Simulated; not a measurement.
# Charge state −1 of S_Cd in CdS (P6_3mc)

Aim: the structure, spin and electronic states of S_Cd in CdS (P6_3mc) with charge −1. The model is a cell of 72 host atoms with 1 Cd taken out and 1 S put in.

Method: plane-wave PAW DFT, r2SCAN; relaxation and single points of a defect supercell at fixed charge in a uniform background.

## 1. Set-up

The cell holds 72 atoms: 35 Cd and 37 S. Its edges and angles: a = 12.492 Å, b = 12.492 Å, c = 13.535 Å, α = 90.0°, β = 90.0°, γ = 120.0°. It derives from CdS (space group P6_3mc). Nearest the centre at fractional (0.444, 0.556, 0.500): S38 at 0.00 Å, S11 at 2.54 Å, S43 at 2.54 Å, S35 at 2.54 Å, S40 at 2.55 Å, Cd9 at 4.15 Å, Cd13 at 4.15 Å, Cd41 at 4.15 Å. The cell carries charge −1.

As a file:

```xyz
72
Lattice="12.4917 0.0000 0.0000 -6.2458 10.8181 0.0000 0.0000 0.0000 13.5350" Properties=species:S:1:pos:R:3 pbc="T T T"
Cd    2.0819    1.2020    3.3845
Cd    0.0000    2.4040    0.0007
S     2.0819    1.2020    5.9344
S     0.0000    2.4040    2.5506
Cd    2.0819    1.2020   10.1520
Cd    0.0000    2.4040    6.7682
S     2.0819    1.2020   12.7019
S     0.0000    2.4040    9.3181
Cd    0.0000    4.8080    3.3845
Cd   -2.0819    6.0101    0.0007
S     0.0000    4.8080    5.9344
S    -2.0819    6.0101    2.5506
Cd    0.0000    4.8080   10.1520
Cd   -2.0819    6.0101    6.7682
S     0.0000    4.8080   12.7019
S    -2.0819    6.0101    9.3181
Cd   -2.0819    8.4141    3.3845
Cd   -4.1639    9.6161    0.0007
S    -2.0819    8.4141    5.9344
S    -4.1639    9.6161    2.5506
Cd   -2.0819    8.4141   10.1520
Cd   -4.1639    9.6161    6.7682
S    -2.0819    8.4141   12.7019
S    -4.1639    9.6161    9.3181
Cd    6.2458    1.2020    3.3845
Cd    4.1639    2.4040    0.0007
S     6.2458    1.2020    5.9344
S     4.1639    2.4040    2.5506
Cd    6.2458    1.2020   10.1520
Cd    4.1639    2.4040    6.7682
S     6.2458    1.2020   12.7019
S     4.1639    2.4040    9.3181
Cd    4.1639    4.8080    3.3845
Cd    2.0819    6.0101    0.0007
S     4.1639    4.8080    5.9344
S     2.0819    6.0101    2.5506
Cd    4.1639    4.8080   10.1520
S     2.0819    6.0101    6.7682
S     4.1639    4.8080   12.7019
S     2.0819    6.0101    9.3181
Cd    2.0819    8.4141    3.3845
Cd    0.0000    9.6161    0.0007
S     2.0819    8.4141    5.9344
S     0.0000    9.6161    2.5506
Cd    2.0819    8.4141   10.1520
Cd    0.0000    9.6161    6.7682
S     2.0819    8.4141   12.7019
S     0.0000    9.6161    9.3181
Cd   10.4097    1.2020    3.3845
Cd    8.3278    2.4040    0.0007
S    10.4097    1.2020    5.9344
S     8.3278    2.4040    2.5506
Cd   10.4097    1.2020   10.1520
Cd    8.3278    2.4040    6.7682
S    10.4097    1.2020   12.7019
S     8.3278    2.4040    9.3181
Cd    8.3278    4.8080    3.3845
Cd    6.2458    6.0101    0.0007
S     8.3278    4.8080    5.9344
S     6.2458    6.0101    2.5506
Cd    8.3278    4.8080   10.1520
Cd    6.2458    6.0101    6.7682
S     8.3278    4.8080   12.7019
S     6.2458    6.0101    9.3181
Cd    6.2458    8.4141    3.3845
Cd    4.1639    9.6161    0.0007
S     6.2458    8.4141    5.9344
S     4.1639    9.6161    2.5506
Cd    6.2458    8.4141   10.1520
Cd    4.1639    9.6161    6.7682
S     6.2458    8.4141   12.7019
S     4.1639    9.6161    9.3181
```

Screening for the image-charge correction: ε∞ = (6.29, 6.29, 6.38), ε0 = (9.82, 9.82, 10.49), computed on the host (DFPT, PBEsol, on the r2SCAN cell), and a cell off the functional's own equilibrium shifts the ionic part.

The cell's shortest repeat is 12.5 Å.

Spin is on, and the cell's moment is fixed at 1 μB.

## 2. Geometry, r2SCAN

Random displacements of about 0.05 Å break the site symmetry at the start, so that the relaxation can reach a distorted minimum if there is one. Forces are taken at one point at (¼, ¼, ¼). The cell holds 1 electron more than the neutral one, with a uniform background that keeps it neutral on the whole. The electron count is odd, so at least one spin is unpaired; this run locks the moment at 1 μB.

Contents of qm1_M1.relax/input.yaml:

```yaml
crystal:
  lattice:
    - [4.16389211, -3.0e-08, 0.0]
    - [-2.08194603, 3.60603636, 0.0]
    - [0.0, 0.0, 6.76750658]
  atoms:
    - { symbol: Cd, position: [0.66666667, 0.33333333, 0.50010523] }
    - { symbol: Cd, position: [0.33333333, 0.66666667, 0.00010523] }
    - { symbol: S, position: [0.66666667, 0.33333333, 0.87689477] }
    - { symbol: S, position: [0.33333333, 0.66666667, 0.37689477] }
  supercell: [3, 3, 2]
  defects: [{ substitution: { at: 37, symbol: S } }]
total_charge: -1
basis:
  ecutwfc: 500
  xc_grid: 2
hamiltonian:
  xc: r2scan
  pseudopotentials: { kind: paw, paw: { folder: soft_1 } }
kpoints:
  mp_grid: { grid: [1, 1, 1], shift: [0.25, 0.25, 0.25] }
magnetization:
  spin_polarized: true
  initial_magnetization: 1
  spin_locking: { lock_magnetization: hard }
scf:
  occupations: { method: fixed }
  max_iter: 80
output:
  forces: true
  charged_corrections: { epsilon: [6.29, 6.29, 6.38], static_epsilon: [9.82, 9.82, 10.49] }
relax:
  f_tol: 0.02
  max_steps: 80
  random_displacement: { amplitude: 0.05, seed: 6064 }
checkpoint:
  write: "../qm1_M1.relax.run"
  compress: false
  write_wavefunctions: true
  write_every: 100000
```

Launch:

```bash
$ dft run input.yaml --threads 6 --pin off --max-ram 37683MiB --backend cuda --events-out ev --progress --plain --runs-dir out
```

Numbers of over 12 decimals in the logs are rounded to 6 here.

What it wrote:

```text
[... repeated set-up lines and file paths are left out, and long positions are rounded to six places ...]
Warning: This run holds its total moment fixed (magnetization.spin_locking.lock_magnetization: hard) and mixes its density by anderson or broyden (scf.mixing.algorithm, typed or taken by auto). [...]
Engine: dft, x86_64-unknown-linux-gnu
Pseudopotentials: kind: paw
Pseudopotential: Cd, paw, valence charge 20, recommended cutoff 500 eV (meta_gga), soft_1/Cd.paw
Pseudopotential: S, paw, valence charge 6, recommended cutoff 500 eV (meta_gga), soft_1/S.paw
Functional definition: r2SCAN
  parameter k0 = 0.174
  parameter k1 = 0.065
  parameter a1 = 4.9479
  exchange = r2scan_x(k0 = k0, k1 = k1, a1 = a1)
  correlation = r2scan_c
device memory: the entry about to start is reckoned to put 13.5 GiB on a device that reports 62.4 GiB free
GPU FFT provider: cuFFT
GPU libraries: cuBLAS 13.8.2, cuFFT 12.4.0, cuSOLVER 12.3.4
Crystal: 72 atoms, lattice volume = 1829.072 Å³
Basis set: ecut = 500 eV, 46549 PW (Γ), exchange–correlation on 192×192×200 points (8 copies of the dense FFT grid, shifted against one another)
Bands: 555, of which v1, the nominal top of the filled ones, is band 462 counted from 1 (461 counted from 0)
Symmetry: 1 space group operations
k-points: 1
Non-local potential: Cd, projectors of the file, l = 0: 3, l = 1: 2, l = 2: 2, l = 3: 1
Non-local potential: S, projectors of the file, l = 0: 2, l = 1: 2, l = 2: 1
PAW form: soft (Blöchl's): semilocal exchange-correlation on the pseudo side does not see the compensation charge
PAW frozen core: Cd, regenerated for the run's functional (the file was generated under x = pbe(κ = 0.804, μ = 0.219515), c = pbe(β = 0.066725))
PAW frozen core: S, regenerated for the run's functional (the file was generated under x = pbe(κ = 0.804, μ = 0.219515), c = pbe(β = 0.066725))
PAW one-centre angular grid: Cd, 590 points (default); XC on 160 Gauss nodes
PAW one-centre angular grid: S, 302 points (default); XC on 160 Gauss nodes
Initial density: superposition of atomic densities (chi_scale 0.1, normalization cell, long waves kept (reshape's long-wave potential 0.36 eV rms))
Starting moments: Σ|m| = 1 μB on 72 of 72 sites
Initial wavefunctions: pseudopotential atomic-orbital guess
GPU buffer pool allocated for 921600 grid points (all kernels)
GPU transforms: local potential and band sums: pruned to the plane-wave sphere, on 96×96×100
Functional: x = r2scan, c = r2scan; τ floored in thin density (d = 2e-4 eV/Å³)
SCF iter   1: F=—  HF=-322950.296934 eV  |F-HF|=—  |Δ(HF+E_count)|=         —  Δρ=1.70e-2 (↑1.62e-2 ↓1.70e-2)  dr2=4.90e1  dr2_τ=2.30e-1  dr2_m=7.03e-3  M=1.000 μB ∫|m|=1.005 μB  β_m=1.20  ethr=3.10e-3  ⟨swp⟩=5.0  Hψ=3198  notcnv=0  defer=178
preconditioner: auto → Resta (q_TF=auto, 2.434 Å⁻¹)  ε∞=4.3  [insulator: Δε(μ)=0.096 eV  Ē_g=12.103 eV  n_scr=442 (ndim 8)  ℏωp=22.0 eV  f_vac=0.077  ε∞_Penn≈4.3]
spin=Collinear: Resta preconditioning applied to the charge; magnetization (m = ρ↑ − ρ↓) channel mixes plain (no charge-response kernel on spin).
SCF iter   2: F=—  HF=-322947.416027 eV  |F-HF|=—  |Δ(HF+E_count)|=    2.88e0  Δρ=1.10e-2 (↑1.10e-2 ↓1.06e-2)  dr2=6.74e0  dr2_τ=1.79e-1  dr2_m=6.34e-2  M=1.000 μB ∫|m|=1.127 μB  β_m=1.20  ethr=3.10e-3  ⟨swp⟩=3.0  Hψ=1882  notcnv=0  defer=183  κ⁻¹=1.0e0(r=1)
SCF iter   3: F=—  HF=-322947.787227 eV  |F-HF|=—  |Δ(HF+E_count)|=   3.71e-1  Δρ=7.90e-3 (↑7.90e-3 ↓7.87e-3)  dr2=3.51e0  dr2_τ=5.05e-2  dr2_m=3.06e-2  M=1.000 μB ∫|m|=1.409 μB  β_m=1.20  ethr=7.30e-4  ⟨swp⟩=3.0  Hψ=1882  notcnv=0  defer=183  κ⁻¹=2.0e-2(r=2)
SCF iter   4: F=—  HF=-322948.451480 eV  |F-HF|=—  |Δ(HF+E_count)|=   6.64e-1  Δρ=3.86e-3 (↑3.86e-3 ↓3.59e-3)  dr2=7.98e-1  dr2_τ=7.17e-3  dr2_m=2.58e-2  M=1.000 μB ∫|m|=2.365 μB  β_m=1.20  ethr=3.80e-4  ⟨swp⟩=4.5  Hψ=2162  notcnv=0  defer=183  κ⁻¹=4.2e-3(r=3)
SCF iter   5: F=—  HF=-322948.579035 eV  |F-HF|=—  |Δ(HF+E_count)|=   1.28e-1  Δρ=1.84e-3 (↑1.51e-3 ↓1.84e-3)  dr2=1.60e-1  dr2_τ=1.31e-3  dr2_m=8.61e-3  M=1.000 μB ∫|m|=2.492 μB  β_m=1.20  ethr=8.64e-5  ⟨swp⟩=3.5  Hψ=2528  notcnv=0  defer=183  κ⁻¹=2.4e-3(r=4)
SCF iter   6: F=—  HF=-322948.638687 eV  |F-HF|=—  |Δ(HF+E_count)|=   5.97e-2  Δρ=9.01e-4 (↑7.53e-4 ↓9.01e-4)  dr2=3.95e-2  dr2_τ=3.83e-4  dr2_m=1.60e-3  M=1.000 μB ∫|m|=2.416 μB  β_m=1.20  ethr=1.74e-5  ⟨swp⟩=3.5  Hψ=2194  notcnv=0  defer=183  κ⁻¹=6.8e-4(r=5)
SCF iter   7: F=—  HF=-322948.663401 eV  |F-HF|=—  |Δ(HF+E_count)|=   2.47e-2  Δρ=4.61e-4 (↑4.61e-4 ↓4.40e-4)  dr2=1.23e-2  dr2_τ=1.18e-4  dr2_m=3.94e-4  M=1.000 μB ∫|m|=2.392 μB  β_m=1.20  ethr=4.28e-6  ⟨swp⟩=3.0  Hψ=2228  notcnv=0  defer=183  κ⁻¹=8.0e-5(r=6)
SCF iter   8: F=—  HF=-322948.652216 eV  |F-HF|=—  |Δ(HF+E_count)|=   1.12e-2  Δρ=2.44e-4 (↑2.44e-4 ↓2.23e-4)  dr2=2.66e-3  dr2_τ=2.99e-5  dr2_m=2.38e-4  M=1.000 μB ∫|m|=2.403 μB  β_m=1.20  ethr=1.33e-6  ⟨swp⟩=3.0  Hψ=2228  notcnv=0  defer=183  κ⁻¹=3.1e-5(r=7)
SCF iter   9: F=—  HF=-322948.679916 eV  |F-HF|=—  |Δ(HF+E_count)|=   2.77e-2  Δρ=1.57e-4 (↑1.57e-4 ↓1.41e-4)  dr2=1.08e-3  dr2_τ=8.43e-6  dr2_m=9.95e-5  M=1.000 μB ∫|m|=2.401 μB  β_m=1.20  ethr=2.88e-7  ⟨swp⟩=3.0  Hψ=2403  notcnv=0  defer=182  κ⁻¹=5.5e-6(r=8)
SCF iter  10: F=—  HF=-322948.680714 eV  |F-HF|=—  |Δ(HF+E_count)|=   7.97e-4  Δρ=9.31e-5 (↑9.31e-5 ↓7.70e-5)  dr2=3.88e-4  dr2_τ=2.15e-6  dr2_m=3.55e-5  M=1.000 μB ∫|m|=2.398 μB  β_m=1.20  ethr=1.17e-7  ⟨swp⟩=3.0  Hψ=2227  notcnv=0  defer=183  κ⁻¹=4.4e-5(r=8)
SCF iter  11: F=—  HF=-322948.680909 eV  |F-HF|=—  |Δ(HF+E_count)|=   1.96e-4  Δρ=4.18e-5 (↑4.18e-5 ↓3.19e-5)  dr2=7.81e-5  dr2_τ=5.27e-7  dr2_m=3.96e-6  M=1.000 μB ∫|m|=2.398 μB  β_m=1.20  ethr=4.21e-8  ⟨swp⟩=4.0  Hψ=2513  notcnv=0  defer=183  κ⁻¹=1.5e-5(r=8)
SCF iter  12: F=—  HF=-322948.680898 eV  |F-HF|=—  |Δ(HF+E_count)|=   1.10e-5  Δρ=2.29e-5 (↑2.29e-5 ↓2.10e-5)  dr2=2.98e-5  dr2_τ=2.24e-7  dr2_m=3.09e-7  M=1.000 μB ∫|m|=2.398 μB  β_m=1.20  ethr=8.46e-9  ⟨swp⟩=3.0  Hψ=2369  notcnv=0  defer=183  κ⁻¹=2.5e-5(r=8)
SCF iter  13: F=—  HF=-322948.680893 eV  |F-HF|=—  |Δ(HF+E_count)|=   4.89e-6  Δρ=1.02e-5 (↑9.75e-6 ↓1.02e-5)  dr2=5.97e-6  dr2_τ=4.63e-8  dr2_m=4.33e-7  M=1.000 μB ∫|m|=2.397 μB  β_m=1.20  ethr=1.08e-9  ⟨swp⟩=2.0  Hψ=4236  notcnv=0  κ⁻¹=3.0e-5(r=8)
SCF iter  14: F=—  HF=-322948.680897 eV  |F-HF|=—  |Δ(HF+E_count)|=   3.04e-6  Δρ=6.38e-6 (↑6.38e-6 ↓5.43e-6)  dr2=1.47e-6  dr2_τ=9.78e-9  dr2_m=3.27e-7  M=1.000 μB ∫|m|=2.397 μB  β_m=1.20  ethr=6.47e-10  ⟨swp⟩=4.0  Hψ=3327  notcnv=0  κ⁻¹=5.8e-5(r=8)
[...]
SCF iter   7: F=—  HF=-322951.286174 eV  |F-HF|=—  |Δ(HF+E_count)|=   1.25e-6  Δρ=6.68e-6 (↑4.41e-6 ↓6.68e-6)  dr2=1.69e-6  dr2_τ=7.57e-9  dr2_m=3.58e-8  M=1.000 μB ∫|m|=1.152 μB  β_m=1.20  ethr=2.75e-10  ⟨swp⟩=3.0  Hψ=2218  notcnv=0  defer=178  κ⁻¹=1.4e-5(r=6)
SCF iter   8: F=—  HF=-322951.286174 eV  |F-HF|=—  |Δ(HF+E_count)|=   3.40e-7  Δρ=4.00e-6 (↑3.45e-6 ↓4.00e-6)  dr2=8.68e-7  dr2_τ=2.64e-9  dr2_m=5.22e-9  M=1.000 μB ∫|m|=1.152 μB  β_m=1.20  ethr=1.83e-10  ⟨swp⟩=3.0  Hψ=2218  notcnv=0  defer=178  κ⁻¹=4.9e-6(r=7)
SCF iter   9: F=—  HF=-322951.286174 eV  |F-HF|=—  |Δ(HF+E_count)|=   4.26e-8  Δρ=1.61e-6 (↑9.47e-7 ↓1.61e-6)  dr2=4.04e-8  dr2_τ=5.91e-10  dr2_m=1.85e-8  M=1.000 μB ∫|m|=1.152 μB  β_m=1.20  ethr=1.08e-11  ⟨swp⟩=2.0  Hψ=4259  notcnv=0  κ⁻¹=1.3e-6(r=8)
SCF iter  10: F=—  HF=-322951.286174 eV  |F-HF|=—  |Δ(HF+E_count)|=   9.41e-8  Δρ=1.58e-6 (↑4.16e-7 ↓1.58e-6)  dr2=3.31e-8  dr2_τ=2.13e-10  dr2_m=9.12e-9  M=1.000 μB ∫|m|=1.152 μB  β_m=1.20  ethr=4.38e-12  ⟨swp⟩=4.0  Hψ=3327  notcnv=0  κ⁻¹=3.5e-5(r=8)
SCF iter  11: F=—  HF=-322951.286174 eV  |F-HF|=—  |Δ(HF+E_count)|=   3.45e-8  Δρ=1.05e-6 (↑3.89e-7 ↓1.05e-6)  dr2=2.01e-8  dr2_τ=1.08e-10  dr2_m=3.23e-9  M=1.000 μB ∫|m|=1.152 μB  β_m=1.20  ethr=3.58e-12  ⟨swp⟩=4.0  Hψ=3255  notcnv=0  κ⁻¹=6.9e-6(r=8)
SCF iter  12: F=-322951.286174 eV  HF=-322951.286174 eV  |F-HF|=3.49e-9  |Δ(HF+E_count)|=   2.17e-8  Δρ=4.58e-7 (↑2.98e-7 ↓4.58e-7)  dr2=7.05e-9  dr2_τ=3.94e-11  dr2_m=4.65e-10  M=1.000 μB ∫|m|=1.152 μB  ethr=2.18e-12  ⟨swp⟩=4.0  Hψ=3224  notcnv=0
SCF 17 converged in 12 iterations: F = -322951.286174 eV  dr2 = 7.05e-9
relax step  17: F+E_penalty+E_count = -322951.28617435 eV  Δ(F+E_penalty+E_count) = -2.497e-4 eV  max|allowed force component| = 1.482e-2 eV/Å  Δτ_max = 0.0215 Å  (12 SCF iters, accepted)
NSCF: frozen V_eff on 1 k-points
the band table was solved once a step of the walk had ended and its energy, with any forces and stress, was formed, with the checks that follow a solve (5449 applications of the Hamiltonian). They found nothing against the state; [...]
iter 1 solved again at ethr=1.00e-12 eV; its pass at ethr=3.10e-3 eV (dr2=7.11e-9 eV) is discarded
SCF iter   1: F=—  HF=-322951.286174 eV  |F-HF|=—  |Δ(HF+E_count)|=         —  Δρ=4.58e-7 (↑2.98e-7 ↓4.58e-7)  dr2=7.05e-9  dr2_τ=3.94e-11  dr2_m=4.66e-10  M=1.000 μB ∫|m|=1.152 μB  β_m=1.20  ethr=1.00e-12  ⟨swp⟩=2.0  Hψ=4007  notcnv=0
SCF iter   2: F=-322951.286174 eV  HF=-322951.286174 eV  |F-HF|=5.24e-10  |Δ(HF+E_count)|=   1.98e-9  Δρ=4.22e-7 (↑2.57e-7 ↓4.22e-7)  dr2=6.33e-9  dr2_τ=2.13e-11  dr2_m=2.24e-10  M=1.000 μB ∫|m|=1.152 μB  ethr=1.00e-12  ⟨swp⟩=3.0  Hψ=2435  notcnv=0
SCF 18 converged in 2 iterations: F = -322951.286174 eV  dr2 = 6.33e-9
NSCF: frozen V_eff on 1 k-points
the band table was solved once a step of the walk had ended and its energy, with any forces and stress, was formed, with the checks that follow a solve (3948 applications of the Hamiltonian). They found nothing against the state; [...]
SCF converged after 2 iterations
Stability not checked: this state was not tested for a lower state beside it, because the mixer in use, unlike msr1, does not test its closes by its own steps (another_mixer; see scf.mixing.algorithm and scf.lower_state_search)
Magnetization: 1.0000 μB (462.0000 up, 461.0000 down)
Absolute magnetization: 1.1535 μB (∫|ρ↑−ρ↓|, with the PAW one-centre terms)
Spin contamination: 0.0060 ħ² per cell (⟨S²⟩ above its minimum at these occupations)
Per-site moments (μB) at R_I (Å): [(-2.7469977937253703e-6, 1.047357), (9.446665994080237e-6, 1.043025), (0.0012341, 1.042341), [... 69 left out ...]
Free energy (F): -322951.286174 eV
Harris-Foulkes:  -322951.286174 eV  (|F-HF|=5.24e-10)
Internal energy: -322951.286174 eV  (E = F + TS)
E sigma→0 (E₀):  -322951.286174 eV
Fermi energy:    7.038757 (↑ 6.873824, ↓ 7.038757) eV
--- Per-component energies (eV) ---
  E_band       = -19029.058953
  E_kinetic    = 19316.613006
  E_local      = -144836.237369  (includes V_loc(G=0)·N_el)
  E_nonlocal   = 5526.067118
  E_hartree    = 65911.030845
  E_xc         = -8307.617518
  E_vxc        = -10877.721664  (∫ρ·V_xc dr)
  E_paw        = -167097.996214  (= ΣΔE_a)
  E_vpaw       = -20656.797819  (= ΣTr[D̂ρ^β])
  E_aug_tail   = 0.000390  (compensation charges beyond the density's cutoff)
  E_vtau       = 676.956329  (kinetic-family band-sum trace: ∫τ·v_τ [+ j·A + Jᵃ·Aᵃ] dr)
  E_ewald      = -93439.318298
  E_core_change = -23.828135  (= ΣΔE_core)
  E_smearing   = -0.000000  (= −TS)
  E_closure    = 0.000000  (closes the sum)
  E_deformation_potential = -12.385723  (in the stress; not in F)
  Σ components = -322951.286174   (vs F -322951.286174, Δ=0.00e0)
--- Forces (eV/Å), atoms counted from 1 ---
  atom   1  Cd    -0.00109038    -0.00005360     0.00431770
  atom   2  Cd     0.00069569    -0.00111006     0.00149354
  [... 6 atoms left out ...]
  atom   9  Cd    -0.00283098    -0.00063869    -0.00457862
  [... 1 atom left out ...]
  atom  11  S      0.00368914     0.00244953     0.00242552
  [... 1 atom left out ...]
  atom  13  Cd    -0.00088839    -0.00042679     0.00169593
  [... 21 atoms left out ...]
  atom  35  S     -0.01481056     0.00546536     0.00850357
  [... 1 atom left out ...]
  atom  37  Cd    -0.00026026     0.00082291     0.00049598
  atom  38  S      0.01468738    -0.00858226     0.00011950
  [... 1 atom left out ...]
  atom  40  S      0.00116685    -0.00085742    -0.00031615
  atom  41  Cd     0.00038721    -0.00100832     0.00042785
  [... 1 atom left out ...]
  atom  43  S     -0.00234833     0.00788005     0.00000374
  [... 1 atom left out ...]
  atom  45  Cd    -0.00050119     0.00000375    -0.00532049
  [... 27 atoms left out ...]
  max |Σ_I F_I| component: 2.43e-3 eV/Å
--- Charged-cell corrections in eV (Makov–Payne, q = -1.000 e, ε = [9.820, 9.820, 10.490]) ---
  F (periodic)     = -322951.286174  (uncorrected; the corrections below are reported, never added to it)
  E_corr1          = +0.166944  (monopole, q²α_M/2ε̄L, of the cell on which ε is isotropic)
  F Makov-Payne    = -322951.119230  (F + E_corr1; no measured alignment; for a localised charge, not one spread in a band: unchecked)
  no potential alignment in this run, which stands beside a crystal: run the host's input off dft write-host-input, and read the two finished runs by dft place-levels (neither reads a slab, a wire or a sheet, whose cell leaves a vacuum)
--- Band table (eV) ---
  k-point 0 ↑: bands = ["-98.0175", "-98.0160", "-97.9341", "-97.9335", [... 547 left out ...] "13.6550", "13.6757", "13.7035", "13.7317"]
  k-point 0 ↓: bands = ["-98.0122", "-98.0108", "-97.9341", "-97.9339", [... 547 left out ...] "13.6617", "13.6823", "13.7097", "13.7383"]
--- Relaxed structure (17 steps of the walk, 16 accepted, 0 SCFs on fresh bases) ---
  F+E_penalty+E_count = -322951.28617435 eV   max|allowed force component| = 1.482e-2 eV/Å
  atoms:
    - { symbol: Cd, position: [0.222077, 0.113353, 0.251158] }
    - { symbol: Cd, position: [0.110292, 0.226016, 0.001629] }
    [... 6 atoms left out ...]
    - { symbol: Cd, position: [0.226487, 0.446849, 0.257188] }
    [... 1 atom left out ...]
    - { symbol: S, position: [0.219995, 0.449740, 0.440829] }
    [... 1 atom left out ...]
    - { symbol: Cd, position: [0.228145, 0.451799, 0.748485] }
    [... 21 atoms left out ...]
    - { symbol: S, position: [0.582730, 0.418417, 0.421701] }
    [... 1 atom left out ...]
    - { symbol: Cd, position: [0.547290, 0.453513, 0.747607] }
    - { symbol: S, position: [0.464826, 0.488749, 0.445233] }
    [... 1 atom left out ...]
    - { symbol: S, position: [0.442322, 0.562819, 0.686751] }
    - { symbol: Cd, position: [0.554052, 0.773534, 0.257956] }
    [... 1 atom left out ...]
    - { symbol: S, position: [0.546457, 0.762262, 0.442014] }
    [... 1 atom left out ...]
    - { symbol: Cd, position: [0.551283, 0.775356, 0.751921] }
    [... 27 atoms left out ...]
```

The job ended after 68 s (1 × NVIDIA H100 80GB HBM3 with 6 threads of AMD EPYC 7R13 (Zen 3), shared host; peak memory 4.7 GiB).

Relaxation path:

```csv
step,energy less that of the first step (eV),largest force component (eV/Å)
1,0.0000,1.0597
2,-0.9680,0.4740
3,-1.2270,1.1298
4,-1.6910,1.6314
5,-2.1004,1.2193
6,-2.3315,0.4066
7,-2.4324,0.1845
8,-2.5007,0.2107
9,-2.5257,0.3379
10,-2.5601,0.3043
11,-2.5688,0.3050
12,-2.5939,0.0714
13,-2.5764,0.2473
14,-2.6006,0.0566
15,-2.6041,0.0154
16,-2.6050,0.0203
17,-2.6053,0.0148
```

Relaxation step 13 was tried and not accepted.

The atoms that moved most (Å, from the sites as typed, ahead of the random displacement, the mean shift of all atoms taken out):

```csv
atom,dx,dy,dz,length
S38,0.672,-0.724,-0.740,1.234
S35,0.503,-0.283,-0.224,0.619
Cd33,0.037,-0.011,-0.244,0.247
Cd30,0.049,-0.177,0.082,0.201
Cd37,-0.159,0.097,-0.031,0.189
Cd62,0.122,0.084,0.108,0.183
S43,-0.016,-0.169,0.051,0.177
Cd70,-0.140,-0.050,0.004,0.149
```

The largest force component ends at 0.0148 eV/Å, within the tolerance of 0.02 eV/Å. The energy fell by 2.61 eV, counted from the randomly displaced start.

Neighbours of S38 at the end:

```csv
atom,distance (Å)
S35,2.082
S11,2.847
S43,3.038
Cd33,3.267
S40,3.447
Cd30,3.487
S36,3.670
Cd9,3.749
Cd62,3.798
```

Among the atoms that came to bonding distance: S35–S38 2.08 Å (from 2.54).

(Part 1 of 2 ends here.)

[Logs are printed without paths, hosts, clocks, repeated set-up lines and the standing remarks that a program may print on its own settings, such as how far it seeks lower states.]

[Hosts, paths, dates, database ids (printed as entryN), source tags and the programs' standing remarks are cut or masked in the printed files.]

[A defect's name tells the site on which it was built; relaxed atoms can leave that site.]

[For some hosts the program warned that the k-mesh of the response run may be too coarse for force constants and the static dielectric constant; such warnings are not shown here.]
